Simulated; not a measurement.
# Angle-resolved view of bilayer T-SnS2, part 2 of 3

Wanted: the bands by layer, the work function or ionisation potential, and valence spectra of bilayer T-SnS2.

DFT, PBEsol, plane-wave PAW, default files, scalar-relativistic (the session's first sound run).

So far, gap on the k-mesh (eV): step 3 (relaxing the atoms) 1.46.

## (4) Layer-resolved bands, DOS and potential (continued)

A(k,E), top over k along the path and E. Zero: valence-band maximum.

Ten even steps from '_' (0.03 eV⁻¹) to '@' (1.75 eV⁻¹), each cell a mean:
```
::--------++++==++++--::::::::==##**++++++++****++++**==--::
----------==++**++++##%%%%%%##**--::..............--==------
______________..====--::::::::--------------------::________
__________________::--::..::----..________........__________
__________________....--==--....____________________________
::::::::::------------::::::------::..________________..::::
..::::::::....______..::::::......::--::..________..--::::..
____________________________________..::------------..______
__________________________________________........__________
____________________............____________________________
::::::::::::::::--==**%%@@%%**++++====----::::::::::::::::::
--------::--==**##**##@@@@@@%%++--::--==++++++++++++==------
==--::::--==++==--++##--::--**%%%%++--::..........::------==
__....::----::::==**::......::====++**++==--------::..______
__..::--::::--++==..__________..--::::--==++++++++====::..__
--====--====++--..______________..::::............------==--
##**++==----::____________________..::::..________..::==**##
--------::..__________________________..::--::::::::--------
______________..::::::::::::::::::..______..::::::....______
__________..::--::::::......::::::----..____________________
________::--::______________________..--::..________________
....--==::______________________________::----------::::....
```
Columns: k along the path (Å⁻¹) from 0 to 2.72; rows upwards: E (eV) from -6.96 to 6.19.

A(k,E), middle over k along the path and E. Zero: valence-band maximum.

Ten even steps from '_' (0.03 eV⁻¹) to '@' (2.69 eV⁻¹), each cell a mean:
```
........::----::::::..______..::----::::------------==::....
..........::------::------------::......__........::::......
______________..::--..........::::::::------::::--::________
__________________..::......::::__________......____________
____________________..::--::..______________________________
..........::::::::::::......::::::..__________________......
............________..........__....::....________..::::....
______________________________________..::::::::::::________
____________________________________________....____________
______________________..........____________________________
::::::::::::::::--==**##%%##**++++++====--::::::::........::
::----::::--==++**++**@@@@@@##==::::::--========++++==----::
--::::::::--==----==**--::--++****--::..............::::::--
____....::--::..--==::......::----==++==--::::::::..________
____::--::..::----..__________..::..::----========----::____
::----::::::----..______________..::..............--------::
++==--::::--::____________________..::::..__________::--==++
------::::..__________________________..::::......::::::----
________________..................________............______
____________..::..................::::______________________
________..::..______________________..::..__________________
____..::..______________________________..::::..........____
```
Columns: k along the path (Å⁻¹) from 0 to 2.72; rows upwards: E (eV) from -6.96 to 6.19.

Peaks of A(k,E) at the labelled points: for each region the eleven nearest the zero at most, each over 6 % of that point's highest, and the highest may be left out; weight and spread sum the levels within three half widths or 0.3 eV, so near peaks share levels. Peaks of the spectral function, the first 40 of 71 rows:

| point | weight on | E (eV) | A (1/eV) | weight near the peak | rms spread of levels (eV) |
| --- | --- | --- | --- | --- | --- |
| K | total | -4.06 | 4.072 | 5 | 0.231 |
| K | total | -3.6 | 5.637 | 6 | 0.295 |
| K | total | -1.24 | 3.437 | 2 | 0 |
| K | total | -0.42 | 3.417 | 2 | 0 |
| K | total | 2.14 | 1.744 | 1 | 0 |
| K | total | 2.94 | 1.742 | 1 | 0 |
| K | total | 5.6 | 3.334 | 2 | 0 |
| K | top | -4.06 | 1.189 | 1.552 | 0.226 |
| K | top | -3.6 | 1.819 | 1.838 | 0.284 |
| K | top | -1.24 | 1.089 | 0.637 | 0 |
| K | top | -0.42 | 0.986 | 0.573 | 0 |
| K | top | 2.14 | 0.528 | 0.301 | 0 |
| K | top | 2.94 | 0.562 | 0.324 | 0 |
| K | top | 5.6 | 1.185 | 0.712 | 0 |
| K | middle | -4.06 | 1.692 | 1.893 | 0.237 |
| K | middle | -3.6 | 1.998 | 2.321 | 0.31 |
| K | middle | -1.24 | 1.258 | 0.725 | 0 |
| K | middle | -0.42 | 1.444 | 0.854 | 0 |
| K | middle | 2.14 | 0.687 | 0.397 | 0 |
| K | middle | 2.94 | 0.617 | 0.352 | 0 |
| K | middle | 5.6 | 0.962 | 0.575 | 0 |
| Γ | total | -5.54 | 1.713 | 1 | 0 |
| Γ | total | -4.72 | 1.723 | 1 | 0 |
| Γ | total | -1.56 | 2.086 | 1 | 0 |
| Γ | total | -0.58 | 7.966 | 9 | 0.205 |
| Γ | total | -0.28 | 8.614 | 9 | 0.205 |
| Γ | total | 2.18 | 1.872 | 1 | 0 |
| Γ | total | 2.94 | 2.042 | 1 | 0 |
| Γ | total | 3.64 | 3.402 | 2 | 0.031 |
| Γ | total | 5.32 | 4.917 | 4 | 0.116 |
| Γ | top | -5.54 | 0.531 | 0.307 | 0 |
| Γ | top | -4.72 | 0.615 | 0.361 | 0 |
| Γ | top | -1.56 | 0.634 | 0.311 | 0 |
| Γ | top | -0.28 | 2.696 | 2.606 | 0.193 |
| Γ | top | 2.18 | 0.625 | 0.336 | 0 |
| Γ | top | 2.94 | 0.688 | 0.343 | 0 |
| Γ | top | 3.64 | 1.052 | 0.612 | 0.03 |
| Γ | top | 5.32 | 1.786 | 1.458 | 0.116 |
| Γ | middle | -5.54 | 0.651 | 0.385 | 0 |
| Γ | middle | -4.72 | 0.493 | 0.277 | 0 |

The DOS has structure finer than the step of the table below, so its rows give means over 1 eV, whole bins alone (the curve runs from -22.7 to 5.86 eV). Peaks (eV: height): total -20.7: 72.6, -11.1: 9.58, -0.4: 9.60; S 3p -2.5: 3.80, -1.0: 7.21, -0.3: 9.18, 2.3: 2.18; S 3s -11.1: 8.26; Sn 5p -4.0: 1.00, -2.5: 1.10, 5.0: 2.57, 5.8: 3.31; Sn 5s -6.8: 1.78, -6.3: 0.955, 2.3: 1.35, 2.8: 1.34.

DOS against E, zero at the valence-band maximum; means over each step; values in states/eV/cell:

```csv
E (eV),total,S 3p,S 3s,Sn 5p,Sn 5s,Sn 4d
-22,0,0,0,0,0,0
-21,19.8,0.0600,0.0456,0.00768,0.00111,19.7
-20,0.184,2.1e-4,3.0e-5,4.4e-5,5.6e-6,0.184
-19,0,0,0,0,0,0
-18,0,0,0,0,0,0
-17,0,0,0,0,0,0
-16,0,0,0,0,0,0
-15,0,0,0,0,0,0
-14,0.309,0.0139,0.179,0.0188,0.0966,2.3e-4
-13,1.40,0.0713,0.807,0.228,0.289,0.00151
-12,2.88,0.0644,2.02,0.648,0.132,0.00945
-11,3.41,0.0352,2.89,0.363,0.0738,0.0396
-10,0,0,0,0,0,0
-9,0,0,0,0,0,0
-8,1.1e-4,4.1e-5,0,0,6.6e-5,0
-7,1.80,0.686,0.160,0.00554,0.937,0.00267
-6,1.55,0.587,0.324,0.00813,0.617,0.00147
-5,1.15,0.564,0.222,0.161,0.189,9.9e-4
-4,2.74,1.76,0.133,0.795,0.00910,0.00494
-3,3.72,2.65,0.148,0.829,0.0423,0.00592
-2,3.87,3.00,0.122,0.667,0.0281,0.00660
-1,5.30,4.87,0.0590,0.255,0.0298,0.0211
0,3.86,3.71,0.0277,0.0433,0.00801,0.0181
1,0.0667,0.0358,0.00132,6.2e-4,0.0240,0
2,2.12,1.17,0.0254,0.0598,0.732,0.00129
3,1.82,0.997,0.0311,0.0700,0.646,6.9e-4
4,0.354,0.0368,0.0630,0.206,9.3e-4,0
5,3.33,0.655,0.329,1.85,0.0159,2.9e-4
```

Sums over each group's atoms; a table of it gives point samples, which can step over narrow peaks. DOS of the group against E, zero at the valence-band maximum; 7 of 12 lines; values in states/eV:

| E (eV) | other layers: S 3p | layer 1: S 3p | layer 3: S 3p | other layers: S 3s | layer 2: Sn 5p | other layers: Sn 5p | layer 1: S 3s |
| --- | --- | --- | --- | --- | --- | --- | --- |
| -22 | 0 | 0 | 0 | 0 | 0 | 0 | 0 |
| -21 | 0.0403 | 0.0200 | 0.0203 | 0.0404 | 0.00469 | 0.00469 | 0.0201 |
| -20 | 0 | 0 | 0 | 0 | 0 | 0 | 0 |
| -19 | 0 | 0 | 0 | 0 | 0 | 0 | 0 |
| -18 | 0 | 0 | 0 | 0 | 0 | 0 | 0 |
| -17 | 0 | 0 | 0 | 0 | 0 | 0 | 0 |
| -16 | 0 | 0 | 0 | 0 | 0 | 0 | 0 |
| -15 | 0 | 0 | 0 | 0 | 0 | 0 | 0 |
| -14 | 0.00132 | 8.7e-4 | 4.5e-4 | 0.0240 | 0.00123 | 0.00123 | 0.00994 |
| -13 | 0.0363 | 0.0171 | 0.0192 | 0.399 | 0.118 | 0.118 | 0.188 |
| -12 | 0.0329 | 0.0154 | 0.0175 | 1.000 | 0.342 | 0.342 | 0.472 |
| -11 | 0.0255 | 0.00978 | 0.0157 | 2.03 | 0.200 | 0.200 | 1.07 |
| -10 | 0 | 0 | 0 | 0 | 0 | 0 | 0 |
| -9 | 0 | 0 | 0 | 0 | 0 | 0 | 0 |
| -8 | 0 | 0 | 0 | 0 | 0 | 0 | 0 |
| -7 | 0.552 | 0.266 | 0.286 | 0.108 | 0.00253 | 0.00253 | 0.0554 |
| -6 | 0.206 | 0.0981 | 0.108 | 0.120 | 0.00374 | 0.00374 | 0.0620 |
| -5 | 0.163 | 0.0900 | 0.0727 | 0.101 | 0.0289 | 0.0289 | 0.0452 |
| -4 | 1.02 | 0.471 | 0.550 | 0.0740 | 0.464 | 0.464 | 0.0376 |
| -3 | 1.25 | 0.578 | 0.670 | 0.0631 | 0.391 | 0.391 | 0.0299 |
| -2 | 1.45 | 0.790 | 0.661 | 0.0758 | 0.325 | 0.325 | 0.0336 |
| -1 | 2.69 | 1.58 | 1.12 | 0.0349 | 0.146 | 0.146 | 0.0168 |
| 0 | 1.48 | 0.659 | 0.816 | 0.0126 | 0.0116 | 0.0116 | 9.3e-4 |
| 1 | 9.2e-5 | 5.0e-5 | 4.2e-5 | 3.9e-6 | 1.5e-6 | 1.5e-6 | 0 |
| 2 | 0.599 | 0.306 | 0.294 | 0.0129 | 0.0305 | 0.0305 | 0.00593 |
| 3 | 0.579 | 0.281 | 0.298 | 0.0204 | 0.0314 | 0.0314 | 0.0130 |
| 4 | 0.0156 | 0.00681 | 0.00883 | 0.0391 | 0.112 | 0.112 | 0.0201 |
| 5 | 0.387 | 0.200 | 0.187 | 0.218 | 1.09 | 1.09 | 0.107 |

Simulated valence spectra by photon energy, shown to 13 eV, since a deeper line would dwarf them at some energies; the 100 % can be that line's tail at the edge; this run's widths, added to any smearing of the DOS itself: Gaussian 0.45 eV, Lorentzian 0.2 eV plus 0.08 an eV of depth. The intensity by binding energy, zero at the valence-band maximum; values in % of the maximum within 13 eV:

```
binding energy (eV)  21.2 eV  40.8 eV  1486.7 eV  5950 eV  9251.7 eV
                 -1     3.24     3.89       3.75     1.89       1.64
                  0     53.0     44.6       31.2     10.4       7.93
                  1     79.5     72.3       46.9     19.4       16.3
                  2     52.9     50.8       39.2     24.4       22.5
                  3     43.7     42.6       37.5     26.8       25.6
                  4     31.0     32.8       31.5     25.1       24.4
                  5     12.9     22.7       25.5     27.2       30.1
                  6     9.46     24.1       31.8     42.0       50.1
                  7     8.95     20.6       31.6     45.6       56.0
                  8     1.96     9.05       12.4     12.8       14.1
                  9    0.820     10.9       13.4     11.5       11.5
                 10    0.498     23.6       25.7     23.4       23.1
                 11        -     85.8       85.3     84.3       84.1
                 12        -     77.1       81.4     82.0       82.6
```

Maxima picked by a test of local sharpness, so broad peaks and shoulders can be missing; peaks within 0.45 eV of a curve's cut are left out. Valence peaks, by row:

```
photon energy (eV)  binding energy (eV)  height (% of the maximum within 13 eV)  main shell  its share (%)
              21.2                6.662                                    10.1        S 3p          97.62
              21.2                2.362                                    54.3        S 3p          88.08
              21.2               0.4625                                     100        S 3p          98.64
              40.8                20.76                                   382.6       Sn 4d          99.59
              40.8                11.36                                     100        S 3s          91.06
              40.8                5.662                                    25.1        S 3s          54.01
              40.8                2.362                                   51.93        S 3p          74.46
              40.8               0.4625                                    84.9        S 3p          93.17
              1487                20.76                                   731.1       Sn 4d           99.8
              1487                11.41                                     100        S 3s          81.98
              1487                6.712                                   34.89       Sn 5s           49.3
              1487                2.462                                    42.7        S 3p          52.83
              1487               0.4625                                   57.25        S 3p          82.02
              5950                20.76                                   264.6       Sn 4d          99.45
              5950                11.41                                     100        S 3s          84.07
              5950                6.712                                   50.37       Sn 5s          75.99
              5950                4.162                                   25.33       Sn 5p          45.28
              5950                2.562                                   28.87       Sn 5p          48.59
              5950               0.5625                                   19.82        S 3p          52.53
              9252                20.76                                     166       Sn 4d           99.1
              9252                11.41                                     100        S 3s           83.9
              9252                6.712                                   61.81       Sn 5s          81.96
              9252                2.562                                   27.18       Sn 5p           50.9
```

From the valence-band maximum. Table of planar mean, electrostatic potential by z:

z (Å), planar mean, electrostatic potential (eV) and a bar from the least value:
```
      0.0       6.62 ##############################
      0.5       6.62 ##############################
      1.0       6.62 ##############################
      1.5       6.62 ##############################
      2.0       6.62 ##############################
      2.5       6.62 ##############################
      3.0       6.62 ##############################
      3.5       6.62 ##############################
      4.0       6.62 ##############################
      4.5       6.62 ##############################
      5.0       6.61 ##############################
      5.5       6.58 ##############################
      6.0       6.39 #############################
      6.5       5.49 ###########################
      7.0       1.27 ################
      7.5      -3.94 ###
      8.0      -5.05 
      8.5      -4.17 ##
      9.0      -1.26 ##########
      9.5      -2.89 ######
     10.0      -4.86 #
     10.5      -4.81 #
     11.0      -2.04 ########
     11.5       4.04 #######################
     12.0       5.24 ##########################
     12.5       2.06 ##################
     13.0      -3.64 ####
     13.5      -5.08 
     14.0      -4.41 ##
     14.5      -1.56 #########
     15.0      -2.43 #######
     15.5      -4.71 #
     16.0      -4.90 
     16.5      -2.62 ######
     17.0       3.66 ######################
     17.5       6.02 ############################
     18.0       6.50 ##############################
     18.5       6.60 ##############################
     19.0       6.62 ##############################
     19.5       6.62 ##############################
     20.0       6.62 ##############################
     20.5       6.62 ##############################
     21.0       6.62 ##############################
     21.5       6.62 ##############################
     22.0       6.62 ##############################
     22.5       6.62 ##############################
     23.0       6.62 ##############################
     23.5       6.62 ##############################
```

The intensity has structure finer than the step of the table below, so its rows give means over 2 eV, whole bins alone (the curve runs from -22.7 to 1.46 eV). Peaks (eV: height): S K-beta -0.4: 99.7; S K-beta, E along x -0.5: 88.7; S K-beta, E along y -0.5: 88.7; S K-beta, E along z -0.4: 122; S L2,3 -11.3: 99.8.

Shapes are the site's partial DOS without matrix elements, which overweights lines from ligand s bands. Table of intensity by emission energy less the core level's binding energy, zero at the valence-band maximum; means over each step; values in % of the unpolarised maximum:

| emission energy less the core level's binding energy (eV) | S K-beta | S K-beta, E along x | S K-beta, E along y | S K-beta, E along z | S L2,3 |
| --- | --- | --- | --- | --- | --- |
| -20 | 0.385 | 0.381 | 0.381 | 0.393 | 1.02 |
| -18 | 0.270 | 0.263 | 0.263 | 0.285 | 1.19 |
| -16 | 0.355 | 0.330 | 0.330 | 0.406 | 2.75 |
| -14 | 0.818 | 0.661 | 0.661 | 1.13 | 15.8 |
| -12 | 1.38 | 1.20 | 1.20 | 1.74 | 69.3 |
| -10 | 1.33 | 1.37 | 1.37 | 1.26 | 25.5 |
| -8 | 4.47 | 5.41 | 5.41 | 2.59 | 4.80 |
| -6 | 12.8 | 13.1 | 13.1 | 12.2 | 11.4 |
| -4 | 30.9 | 32.6 | 32.6 | 27.5 | 7.12 |
| -2 | 59.7 | 58.3 | 58.3 | 62.6 | 5.28 |
| 0 | 56.8 | 50.2 | 50.2 | 70.2 | 1.62 |

Window up to 5.9 eV. Shell moments, by row:

```
element  shell  occupied states an atom  centre of occupied part (eV)  rms width of occupied part (eV)  centre up to the window's top (eV)  rms width up to the window's top (eV)
      S     3s                    1.785                         -10.6                            2.983                              -9.472                                  4.945
      S     3p                     4.52                        -2.267                            2.325                              -1.331                                  3.068
     Sn     5s                    1.227                        -7.721                            3.051                              -3.986                                  5.481
     Sn     5p                    2.014                        -5.796                            4.319                             -0.7371                                  6.334
     Sn     4d                    9.998                        -20.69                            1.167                              -20.69                                  1.198
```

Broadened DOS, unweighted empty DOS against E, zero at the valence-band maximum; read off at these points:

E (eV), broadened DOS, unweighted empty DOS (states/eV/cell) and a bar:
```
    -0.94       0.00 
    -0.64       0.00 
    -0.34       0.00 
    -0.04       0.00 
     0.26       0.00 
     0.56       0.00 
     0.86       0.01 
     1.16       0.10 #
     1.46       0.59 #####
     1.76       1.49 ############
     2.06       2.37 ###################
     2.26       2.80 #######################
     2.56       2.99 ########################
     2.66       3.00 ########################
     2.86       2.64 #####################
     3.16       1.09 #########
     3.46       0.18 #
     3.76       0.18 #
     4.06       0.40 ###
     4.36       0.96 ########
     4.66       2.40 ###################
     4.96       3.58 #############################
     5.26       3.74 ##############################
```

The spectra weight each projected shell by its atomic cross section (Dirac–Hartree–Slater) and angular factor, for linear light with the analyser at 30° from the polarisation. Broadening, on top of any smearing of the DOS itself: a Gaussian of 0.45 eV and a Lorentzian of 0.2 eV plus 0.08 times the binding energy (full widths), Fermi edge at 300 K. Each atom is damped by exp[−depth/(λ cos θ)], θ = 75° from the normal, λ from the universal curve. Curves are cut 10 eV under the photon energy, above any shell that the free atom's threshold puts out of reach, or at the lower edge of the window: 10.1 eV at 21.2 eV, 22.8 eV at 40.8 eV, 22.8 eV at 1486.7 eV, 22.8 eV at 5950 eV and 22.8 eV at 9251.7 eV. Dipole terms alone, which is rough above 3 keV; no background, satellites or final-state effects.

How the area divides among the shells (%):

```
shell  21.2 eV  40.8 eV  1486.7 eV  5950 eV  9251.7 eV
 S 3s      0.0     17.6       10.2     21.8       27.4
 S 3p     92.5     13.7        5.1      2.4        1.9
Sn 5s      0.0      0.7        2.1      9.8       16.3
Sn 5p      7.4      1.5        1.9      5.4        6.7
Sn 4d      0.0     66.5       80.7     60.6       47.7
```

Cross sections used, in Mb an electron:

```
shell  21.2 eV  40.8 eV  1486.7 eV  5950 eV  9251.7 eV
 S 3s        -     0.21     9.8e-4   3.4e-5     1.0e-5
 S 3p      1.1     0.14     2.5e-4   2.5e-6     5.0e-7
Sn 5s   0.0091    0.048     6.1e-4   4.4e-5     1.8e-5
Sn 5p     0.64    0.081     3.7e-4   1.7e-5     5.4e-6
Sn 4d        -      1.2     0.0037   5.0e-5     1.0e-5
```

Wall times in the study that this comes from, which may hold more runs than are used here (SnS2, cutoff 420 eV), all on 4 threads of Intel Xeon Platinum 8559C (Emerald Rapids), shared host:

| run | level | atoms | k-mesh | wall time |
| --- | --- | --- | --- | --- |
| relaxation of atoms | PBEsol+D3(BJ) | 6 | 6×6×1 | 3.1 s |
| SCF, states at listed k-points, fields at the nuclei and DOS | PBEsol | 6 | 12×12×1 | 5.7 s |
| SCF and bands | PBEsol, spin-orbit | 6 | 12×12×1 | 58 s |
| SCF | PBEsol | 3 | 6×6×4 | 0.47 s |

[end of part 2 of 3]

[Logs are printed without paths, hosts, clocks, repeated set-up lines and the standing remarks that a program may print on its own settings, such as how far it seeks lower states.]

[Hosts, paths, dates, database ids (printed as entryN), source tags and the programs' standing remarks are cut or masked in the printed files.]

[Maps of the electrostatic potential energy from the program leave out the sawtooth potential of an applied field or a dipole correction, so their vacuum need not be flat; work functions include it.]
